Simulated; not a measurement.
# Bands by layer and vacuum level of bilayer T-TaS2, part 2 of 3

Wanted: the bands by layer, the work function or ionisation potential, and valence spectra of bilayer T-TaS2. The plain 1×1 cell leaves out the charge-density wave that the real sheet forms.

DFT, PBEsol, plane-wave PAW, default files, scalar-relativistic (the session's first sound run).

So far, work function, upper face (eV): step 2 (relaxation) 5.12.

## (3) Layer-resolved bands, DOS and potential (continued)

A(k,E), total over k along the path and E. Zero: Fermi level.

Ten even steps from '_' (0.0 eV⁻¹) to '@' (7.0 eV⁻¹), each cell a mean:
```
____..::--======------..__..::----::..______......__________
____::====--..__________________________..--========::______
..--::____..--::____________________..--****==--====****::..
++--..________::::..__________..::==**++::__________..--**++
##++----::::....::::::......::--**++::__________________::##
__::==++==----====++==::::::++++..____________________::::__
______..::--======++##@@@@@@**--..__________________::::____
______________________..--::..::----..____________::::______
______________________++%%++..____..--==--::::::--..________
________________..::++++..==**==::______..::::::..__________
____________::::::++++::::::====++++==----::----..__________
________--==::::++++..______..==----==--========++::..______
....--==::__::==--::....__..::::::__..::..______..====--::..
##**==::--****==::____..::..__..--::....::::::::::--==--++##
******##%%++::--====++##%%##++====**++********++++++**####**
__..--==::..====::----::..::----::::--::::--============..__
::==--..::++++--::::__________..::::--==::::::::::::::::==::
@@++========----::::..______..::::--==--::::::::::::--==++@@
==========::::::____..........____..::--::____________..====
________________..::..______....::..____::--..____..----____
____________________..........____________..--====::..______
____________________________________________________________
```
Columns: k along the path (Å⁻¹) from 0 to 2.96; rows upwards: E (eV) from -7.7 to 3.61.

A(k,E), top over k along the path and E. Zero: Fermi level.

Ten even steps from '_' (0.02 eV⁻¹) to '@' (2.72 eV⁻¹), each cell a mean:
```
____..::--====--::----..__..::----::..______..::..__________
____::====--..__________________________..--++++++++--______
..----____::--::____________________..--****++====++##**--..
++==..________::::..__________..::==****::__________..--**++
%%++----::::....::::::..__....::**++::__________________::##
__::==++==----========::..::++++..____________________::::..
______..::--========##@@@@@@**::..__________________::::____
______________________..--::..::----..____________::::______
______________________--++==..____..::--::::....::..________
________________..::====..--++--..______..::::::..__________
____________..::::====......----====----::::::::..__________
________::--::::====..______..--::--------------==::________
__..::--..__::----......__......::__......______..------..__
**++--::::++++--..____..::..____::::....::::::::::::--::==**
++++**####--..::--====**####++==--++================++****++
__..::--::..----::::--::....--::::::--::::--------------..__
::--::..::++++--::::__________..::::--==::::::::::::....--::
##==----==--::::::::..______..::::----::..........::::--==##
::::::::::......____....::....____....::..____________..::::
________________......________....______..::..____..::::____
______________________........______________::--::::________
____________________________________________________________
```
Columns: k along the path (Å⁻¹) from 0 to 2.96; rows upwards: E (eV) from -7.7 to 3.61.

A(k,E), middle over k along the path and E. Zero: Fermi level.

Ten even steps from '0' (0.02 eV⁻¹) to '9' (2.59 eV⁻¹), each cell a mean:
```
000123332321012321000000000000
000011000000000000000111110000
010000110000000000112100011210
210000011100000112321000000122
322211101121112233100000000013
012322233332223310000000000110
000012222345553200000000001100
000000000001211122100000021000
000000000005961000232222210000
000000001255256410001122000000
000000232452224455433333100000
000134225620001434434444420000
123420243211011220121000144321
764235642001210032112222224357
554575234345654336667766555565
013521332221012222211234445410
133112321100000111111112221231
953234311100000112342222223458
676763320000100001233100000266
000000002210001221002410024410
000000000011111000000134431000
000000000000000000000000000000
```
Columns: k along the path (Å⁻¹) from 0 to 2.96; rows upwards: E (eV) from -7.7 to 3.61.

Peaks of A(k,E) at the labelled points: for each region the eleven nearest the zero at most, each over 6 % of that point's highest, and the highest may be left out; weight and spread sum the levels within three half widths or 0.3 eV, so near peaks share levels. Peaks of the spectral function, the first 40 of 78 rows:

| point | weight on | E (eV) | A (1/eV) | weight near the peak | rms spread of levels (eV) |
| --- | --- | --- | --- | --- | --- |
| K | total | -5.64 | 8.473 | 4 | 0.151 |
| K | total | -5.3 | 9.655 | 3 | 0.027 |
| K | total | -3.7 | 9.62 | 5 | 0.122 |
| K | total | -3.48 | 8.22 | 5 | 0.122 |
| K | total | -3.16 | 4.151 | 1 | 0 |
| K | total | 1.42 | 11.62 | 4 | 0.037 |
| K | total | 1.96 | 6.791 | 2 | 0 |
| K | top | -5.64 | 1.455 | 0.791 | 0.175 |
| K | top | -5.3 | 4.042 | 1.299 | 0.025 |
| K | top | -3.68 | 3.235 | 1.704 | 0.122 |
| K | top | -3.48 | 2.818 | 1.704 | 0.122 |
| K | top | -3.18 | 1.113 | 0.941 | 0.134 |
| K | top | 1.42 | 4.793 | 1.654 | 0.037 |
| K | top | 1.96 | 2.719 | 0.8 | 0 |
| K | middle | -5.64 | 5.557 | 2.414 | 0.126 |
| K | middle | -5.36 | 1.906 | 1.878 | 0.119 |
| K | middle | -3.7 | 3.147 | 1.589 | 0.121 |
| K | middle | -3.48 | 2.581 | 1.589 | 0.121 |
| K | middle | -3.16 | 1.938 | 0.514 | 0 |
| K | middle | 1.42 | 2.024 | 0.69 | 0.036 |
| K | middle | 1.96 | 1.35 | 0.4 | 0 |
| Γ | total | -6.88 | 3.23 | 1 | 0 |
| Γ | total | -5.82 | 3.237 | 1 | 0 |
| Γ | total | -3.92 | 12.18 | 4 | 0.023 |
| Γ | total | -3.22 | 3.465 | 1 | 0 |
| Γ | total | -1.68 | 3.426 | 1 | 0 |
| Γ | total | -0.82 | 8.064 | 4 | 0.094 |
| Γ | total | -0.66 | 8.127 | 4 | 0.094 |
| Γ | total | 0.12 | 13.1 | 5 | 0.086 |
| Γ | total | 1 | 3.448 | 1 | 0 |
| Γ | top | -6.88 | 1.023 | 0.316 | 0 |
| Γ | top | -5.82 | 1.301 | 0.404 | 0 |
| Γ | top | -3.92 | 4.405 | 1.448 | 0.023 |
| Γ | top | -3.22 | 1.146 | 0.328 | 0 |
| Γ | top | -1.68 | 1.146 | 0.336 | 0 |
| Γ | top | -0.82 | 2.179 | 1.071 | 0.094 |
| Γ | top | -0.66 | 2.225 | 1.071 | 0.094 |
| Γ | top | 0.12 | 5.427 | 2.042 | 0.082 |
| Γ | top | 1 | 0.97 | 0.272 | 0 |
| Γ | middle | -6.88 | 1.183 | 0.368 | 0 |

The DOS has structure finer than the step of the table below, so its rows give means over 1 eV, whole bins alone (the curve runs from -16.8 to 3.38 eV). Peaks (eV: height): total -12.9: 8.39, -5.4: 6.00, -3.9: 12.1, -2.4: 6.62; S 3p -6.1: 2.62, -5.4: 4.11, -3.9: 7.65, -2.4: 5.22; Ta 5d -3.8: 3.86, 1.6: 2.60, 2.4: 3.90, 2.8: 4.33; S 3s -12.9: 6.89; Ta 6s -14.3: 0.460, -13.9: 0.449, -13.5: 0.411, 2.8: 0.360.

* holds the states left over by the projection beside any projected weight of its own. DOS against E, zero at the Fermi level; means over each step; values in states/eV/cell:

| E (eV) | total | S 3p | Ta 5d | S 3s | Ta 6s | Ta 6p* |
| --- | --- | --- | --- | --- | --- | --- |
| -16 | 0 | 0 | 0 | 0 | 0 | 0 |
| -15 | 0.353 | 0.00834 | 0.00137 | 0.211 | 0.131 | 0.00117 |
| -14 | 1.61 | 0.0591 | 0.0873 | 1.12 | 0.330 | 0.0128 |
| -13 | 5.91 | 0.119 | 0.766 | 4.78 | 0.178 | 0.0532 |
| -12 | 0.131 | 0.00250 | 0.00463 | 0.120 | 9.1e-4 | 0.00179 |
| -11 | 0 | 0 | 0 | 0 | 0 | 0 |
| -10 | 0 | 0 | 0 | 0 | 0 | 0 |
| -9 | 0 | 0 | 0 | 0 | 0 | 0 |
| -8 | 0 | 0 | 0 | 0 | 0 | 0 |
| -7 | 0.857 | 0.511 | 0.220 | 0.0241 | 0.0931 | 0.00870 |
| -6 | 3.20 | 2.08 | 0.747 | 0.113 | 0.218 | 0.0442 |
| -5 | 4.47 | 3.00 | 1.07 | 0.162 | 0.147 | 0.0930 |
| -4 | 7.28 | 4.57 | 2.29 | 0.227 | 0.0627 | 0.138 |
| -3 | 4.16 | 3.19 | 0.705 | 0.138 | 0.0346 | 0.1000 |
| -2 | 3.55 | 2.91 | 0.489 | 0.0597 | 0.0120 | 0.0806 |
| -1 | 1.28 | 0.630 | 0.579 | 0.0241 | 0.0119 | 0.0313 |
| 0 | 2.63 | 0.720 | 1.77 | 0.0379 | 0.0212 | 0.0818 |
| 1 | 2.77 | 0.886 | 1.75 | 0.0154 | 0.0229 | 0.0895 |
| 2 | 3.59 | 0.752 | 2.66 | 0.0193 | 0.0530 | 0.109 |

This run's widths, added to any smearing of the DOS itself: Gaussian 0.15 eV, Lorentzian 0.2 eV plus 0.05 an eV of depth. Intensity against binding energy, zero at the Fermi level; values in % of the maximum within 13 eV:

| binding energy (eV) | 21.2 eV | 100 eV | 600 eV | 1486.7 eV | 8047.8 eV |
| --- | --- | --- | --- | --- | --- |
| -1 | 1.55 | 1.43 | 1.53 | 1.64 | 1.48 |
| 0 | 27.2 | 13.4 | 19.1 | 26.5 | 25.8 |
| 1 | 21.0 | 15.8 | 17.9 | 20.7 | 18.8 |
| 2 | 30.5 | 47.7 | 39.3 | 29.8 | 19.8 |
| 3 | 42.2 | 60.5 | 52.0 | 42.6 | 31.2 |
| 4 | 95.5 | 95.4 | 95.7 | 95.7 | 80.3 |
| 5 | 47.9 | 58.9 | 52.9 | 48.8 | 40.6 |
| 6 | 33.1 | 35.4 | 37.0 | 35.1 | 31.1 |
| 7 | 11.0 | 11.7 | 12.4 | 12.2 | 11.4 |
| 8 | 2.20 | 2.92 | 3.18 | 3.15 | 3.07 |
| 9 | 1.07 | 2.02 | 2.39 | 2.45 | 2.60 |
| 10 | 0.663 | 2.20 | 2.87 | 3.03 | 3.44 |
| 11 | 0.457 | 3.73 | 5.20 | 5.60 | 6.63 |
| 12 | - | 12.6 | 18.1 | 19.6 | 23.5 |
| 13 | - | 52.1 | 76.3 | 83.8 | 101 |
| 14 | - | 20.7 | 31.5 | 34.5 | 44.2 |
| 15 | - | 6.55 | 10.1 | 11.0 | 14.8 |
| 16 | - | 2.24 | 3.33 | 3.63 | 4.64 |

Maxima picked by a test of local sharpness, so broad peaks and shoulders can be missing; peaks within 0.45 eV of a curve's cut are left out. Valence peaks, by row:

| photon energy (eV) | binding energy (eV) | height (% of the maximum within 13 eV) | main shell | its share (%) |
| --- | --- | --- | --- | --- |
| 21.2 | 5.25 | 48.83 | Ta 5d | 62.11 |
| 21.2 | 3.9 | 100 | Ta 5d | 68.73 |
| 21.2 | 2.45 | 46.92 | S 3p | 51.97 |
| 21.2 | 0.25 | 38.74 | Ta 5d | 88.55 |
| 100 | 13 | 52.33 | S 3s | 90.69 |
| 100 | 4.85 | 59.41 | S 3p | 84.55 |
| 100 | 3.9 | 100 | S 3p | 80.78 |
| 100 | 2.45 | 71.35 | S 3p | 90.18 |
| 100 | 0.35 | 20.17 | S 3p | 58.82 |
| 600 | 13.05 | 76.68 | S 3s | 87.65 |
| 600 | 5.3 | 54.57 | S 3p | 61.74 |
| 600 | 3.9 | 100 | S 3p | 57.23 |
| 600 | 2.45 | 59.85 | S 3p | 74.8 |
| 600 | 0.3 | 27.87 | Ta 5d | 66.19 |
| 1487 | 13.05 | 84.29 | S 3s | 81.92 |
| 1487 | 5.3 | 50.53 | Ta 5d | 56.97 |
| 1487 | 3.9 | 100 | Ta 5d | 65.46 |
| 1487 | 2.45 | 46.8 | S 3p | 47.5 |
| 1487 | 0.25 | 37.95 | Ta 5d | 86.08 |
| 8048 | 13.05 | 101.4 | S 3s | 82.42 |
| 8048 | 5.3 | 42.77 | Ta 5d | 69.3 |
| 8048 | 3.9 | 83.73 | Ta 5d | 80.49 |
| 8048 | 2.5 | 32.82 | Ta 5d | 67.36 |
| 8048 | 0.25 | 36.83 | Ta 5d | 91.35 |

From the Fermi level. Planar mean, electrostatic potential against z:

| z (Å) | planar mean, electrostatic potential (eV) |
| --- | --- |
| 0.0 | 5.17 |
| 0.5 | 5.17 |
| 1.0 | 5.17 |
| 1.5 | 5.17 |
| 2.0 | 5.17 |
| 2.5 | 5.17 |
| 3.0 | 5.17 |
| 3.5 | 5.17 |
| 4.0 | 5.17 |
| 4.5 | 5.17 |
| 5.0 | 5.16 |
| 5.5 | 5.12 |
| 6.0 | 4.91 |
| 6.5 | 3.85 |
| 7.0 | -1.21 |
| 7.5 | -6.75 |
| 8.0 | -7.61 |
| 8.5 | -8.73 |
| 9.0 | -15.9 |
| 9.5 | -13.1 |
| 10.0 | -7.45 |
| 10.5 | -7.66 |
| 11.0 | -5.39 |
| 11.5 | 1.54 |
| 12.0 | 3.20 |
| 12.5 | -1.26 |
| 13.0 | -6.80 |
| 13.5 | -7.71 |
| 14.0 | -8.72 |
| 14.5 | -15.8 |
| 15.0 | -13.2 |
| 15.5 | -7.37 |
| 16.0 | -7.59 |
| 16.5 | -5.35 |
| 17.0 | 1.76 |
| 17.5 | 4.50 |
| 18.0 | 5.04 |
| 18.5 | 5.14 |
| 19.0 | 5.16 |
| 19.5 | 5.17 |
| 20.0 | 5.17 |
| 20.5 | 5.17 |
| 21.0 | 5.17 |
| 21.5 | 5.17 |
| 22.0 | 5.17 |
| 22.5 | 5.17 |
| 23.0 | 5.17 |
| 23.5 | 5.17 |

Shapes are the site's partial DOS without matrix elements, which overweights lines from ligand s bands. Table of intensity by emission energy less the core level's binding energy, zero at the Fermi level; read off at these points; values in % of the unpolarised maximum:

| emission energy less the core level's binding energy (eV) | S K-beta | S K-beta, E along x | S K-beta, E along y | S K-beta, E along z | S L2,3 | Ta L-beta5 |
| --- | --- | --- | --- | --- | --- | --- |
| -16.50 | 0.480 | 0.455 | 0.455 | 0.529 | 2.25 | 11.3 |
| -16.00 | 0.564 | 0.528 | 0.528 | 0.637 | 3.34 | 12.9 |
| -15.50 | 0.702 | 0.642 | 0.642 | 0.820 | 5.66 | 14.9 |
| -15.00 | 0.945 | 0.842 | 0.842 | 1.15 | 11.5 | 17.0 |
| -14.50 | 1.33 | 1.17 | 1.17 | 1.65 | 21.7 | 19.4 |
| -14.00 | 1.80 | 1.58 | 1.58 | 2.24 | 38.2 | 21.6 |
| -13.50 | 2.27 | 1.95 | 1.95 | 2.93 | 73.2 | 23.5 |
| -13.00 | 2.41 | 1.94 | 1.94 | 3.34 | 99.6 | 24.7 |
| -12.50 | 1.97 | 1.59 | 1.59 | 2.73 | 60.2 | 25.1 |
| -12.00 | 1.53 | 1.34 | 1.34 | 1.91 | 20.1 | 25.1 |
| -11.50 | 1.41 | 1.32 | 1.32 | 1.59 | 8.73 | 25.1 |
| -11.00 | 1.48 | 1.43 | 1.43 | 1.57 | 4.91 | 25.3 |
| -10.50 | 1.66 | 1.64 | 1.64 | 1.70 | 3.17 | 26.0 |
| -10.00 | 1.95 | 1.94 | 1.94 | 1.95 | 2.23 | 27.5 |
| -9.50 | 2.37 | 2.39 | 2.39 | 2.34 | 1.67 | 29.9 |
| -9.00 | 3.01 | 3.05 | 3.05 | 2.93 | 1.31 | 33.3 |
| -8.50 | 4.03 | 4.10 | 4.10 | 3.88 | 1.08 | 37.9 |
| -8.00 | 5.84 | 5.99 | 5.99 | 5.55 | 0.940 | 43.7 |
| -7.50 | 9.74 | 10.1 | 10.1 | 9.07 | 0.918 | 50.8 |
| -7.00 | 19.3 | 20.0 | 20.0 | 17.7 | 1.38 | 59.1 |
| -6.50 | 34.3 | 35.1 | 35.1 | 32.6 | 2.61 | 68.1 |
| -6.00 | 48.7 | 49.5 | 49.5 | 46.9 | 3.49 | 77.2 |
| -5.50 | 62.4 | 64.8 | 64.8 | 57.7 | 5.37 | 85.8 |
| -5.00 | 69.0 | 72.1 | 72.1 | 62.8 | 4.54 | 93.1 |
| -4.50 | 76.7 | 76.4 | 76.4 | 77.2 | 4.77 | 98.0 |
| -4.00 | 98.2 | 97.4 | 97.4 | 99.7 | 7.41 | 100.0 |
| -3.92 | 99.7 | 99.2 | 99.2 | 101 | 7.60 | 100.0 |
| -3.82 | 99.6 | 99.3 | 99.3 | 100 | 7.48 | 99.9 |
| -3.50 | 89.6 | 89.0 | 89.0 | 90.7 | 6.25 | 98.6 |
| -3.00 | 80.3 | 78.2 | 78.2 | 84.6 | 3.91 | 94.5 |
| -2.50 | 81.6 | 77.8 | 77.8 | 89.1 | 3.98 | 88.8 |
| -2.00 | 64.1 | 61.7 | 61.7 | 69.0 | 1.65 | 82.6 |
| -1.50 | 40.8 | 38.2 | 38.2 | 46.1 | 1.02 | 76.4 |
| -1.00 | 23.9 | 22.3 | 22.3 | 27.0 | 0.980 | 70.2 |
| -0.50 | 19.1 | 17.0 | 17.0 | 23.1 | 1.34 | 63.7 |
| 0.00 | 12.6 | 10.8 | 10.8 | 15.4 | 0.838 | 56.7 |
| 0.50 | 5.79 | 5.22 | 5.22 | 6.67 | 0.183 | 49.2 |
| 1.00 | 3.60 | 3.36 | 3.36 | 4.00 | 0.151 | 41.9 |

Shapes are the site's partial DOS without matrix elements, which overweights lines from ligand s bands. Emission peaks, by row:

| line | energy (eV) | height (%) |
| --- | --- | --- |
| S K-beta | -3.9 | 100 |
| S K-beta | -2.55 | 81.95 |
| S K-beta, E along x | -3.85 | 99.65 |
| S K-beta, E along x | -2.65 | 78.59 |
| S K-beta, E along y | -3.85 | 99.65 |
| S K-beta, E along y | -2.65 | 78.59 |
| S K-beta, E along z | -3.9 | 100.8 |
| S K-beta, E along z | -2.5 | 89.34 |
| S L2,3 | -13 | 100 |
| S L2,3 | -5.35 | 5.692 |
| S L2,3 | -3.9 | 7.621 |
| Ta L-beta5 | -3.95 | 100 |

The spectra weight each projected shell by its atomic cross section (Dirac–Hartree–Slater) and angular factor, for linear light with the analyser at 54.7° from the polarisation. Broadening, on top of any smearing of the DOS itself: a Gaussian of 0.15 eV and a Lorentzian of 0.2 eV plus 0.05 times the binding energy (full widths), Fermi edge at 20 K. Each atom is damped by exp[−depth/(λ cos θ)], θ = 60° from the normal, λ from the universal curve. The files freeze Ta 4f, so the spectra stop above those lines. Curves are cut 10 eV under the photon energy, above any shell that the free atom's threshold puts out of reach, or at the lower edge of the window: 11.2 eV at 21.2 eV, 16.9 eV at 100 eV, 16.9 eV at 600 eV, 16.9 eV at 1486.7 eV and 16.9 eV at 8047.8 eV. A star in tables and legends marks shells that hold the states left over by the projection (1.1 % of the filled ones), a stand-in for orbitals that the files don't project on. Dipole terms alone, which is rough above 3 keV; no background, satellites or final-state effects.

Share of each shell in the spectrum's area (%), by photon energy:

| shell | 21.2 eV | 100 eV | 600 eV | 1486.7 eV | 8047.8 eV |
| --- | --- | --- | --- | --- | --- |
| S 3s | 0.0 | 23.6 | 31.5 | 32.6 | 40.8 |
| S 3p | 35.4 | 64.8 | 42.4 | 21.2 | 5.7 |
| Ta 6s | 0.0 | 0.3 | 0.8 | 1.3 | 5.4 |
| Ta 5d | 64.4 | 11.3 | 25.2 | 44.6 | 47.3 |

Regions along c: top from 13.9 to 20.2 Å, middle from 9.9 to 13.9 Å.

States with weight above 0.08 nearest the zero at K of the zone, within the window kept, -7.0 to 3.6 eV (levels that the program groups as degenerate share a row):

| E (eV) | weight, total | weight, top | weight, middle |
| --- | --- | --- | --- |
| -5.35 | 1.00 | 0.32 | 0.36 |
| -5.29 | 2.00 | 0.98 | 0.04 |
| -3.76 | 1.00 | 0.33 | 0.34 |
| -3.68 | 2.00 | 0.68 | 0.65 |
| -3.47 | 2.00 | 0.70 | 0.60 |
| -3.16 | 1.00 | 0.24 | 0.51 |
| 1.35 | 1.00 | 0.42 | 0.15 |
| 1.41 | 1.00 | 0.43 | 0.14 |
| 1.45 | 2.00 | 0.80 | 0.40 |
| 1.97 | 2.00 | 0.80 | 0.40 |

States with weight above 0.08 nearest the zero at Γ of the zone, within the window kept, -7.0 to 3.6 eV (levels that the program groups as degenerate share a row):

| E (eV) | weight, total | weight, top | weight, middle |
| --- | --- | --- | --- |
| -3.94 | 2.00 | 0.71 | 0.57 |
| -3.89 | 2.00 | 0.74 | 0.53 |
| -3.21 | 1.00 | 0.33 | 0.34 |
| -1.68 | 1.00 | 0.34 | 0.33 |
| -0.83 | 2.00 | 0.53 | 0.94 |
| -0.65 | 2.00 | 0.54 | 0.92 |
| 0.09 | 2.00 | 0.84 | 0.32 |
| 0.13 | 2.00 | 0.84 | 0.32 |
| 0.32 | 1.00 | 0.36 | 0.27 |
| 1.01 | 1.00 | 0.27 | 0.45 |

States with weight above 0.08 nearest the zero at M of the zone, within the window kept, -7.0 to 3.6 eV (levels that the program groups as degenerate share a row):

| E (eV) | weight, total | weight, top | weight, middle |
| --- | --- | --- | --- |
| -3.29 | 1.00 | 0.36 | 0.28 |
| -2.33 | 1.00 | 0.34 | 0.31 |
| -2.15 | 1.00 | 0.31 | 0.39 |
| -1.80 | 1.00 | 0.28 | 0.45 |
| -1.19 | 1.00 | 0.40 | 0.20 |
| -0.92 | 1.00 | 0.29 | 0.42 |
| 2.53 | 1.00 | 0.48 | 0.05 |
| 2.54 | 1.00 | 0.48 | 0.04 |
| 3.10 | 1.00 | 0.45 | 0.10 |
| 3.11 | 1.00 | 0.45 | 0.10 |

The largest force component on a free atom is 0.164 eV/Å. The relaxation held a dispersion term that this run leaves out, so the two needn't agree; the term doesn't enter the levels. The work function differs by 0.05 eV from that of the relaxation's coarser mesh, a measure of the mesh error. At the Fermi level the DOS is 3.12 states/eV a cell, and on the broadened curves Ta 5d holds 69 % of the total there.

Measured cost: 7.3 s on 4 threads of Arm Neoverse V2, shared host (SCF, states at listed k-points, fields at the nuclei and DOS, PBEsol, TaS2, 6 atoms, k-mesh 12×12×1, cutoff 420 eV).

[end of part 2 of 3]

[Logs are printed without paths, hosts, clocks, repeated set-up lines and the standing remarks that a program may print on its own settings, such as how far it seeks lower states.]

[Hosts, paths, dates, database ids (printed as entryN), source tags and the programs' standing remarks are cut or masked in the printed files.]

[Maps of the electrostatic potential energy from the program leave out the sawtooth potential of an applied field or a dipole correction, so their vacuum need not be flat; work functions include it.]
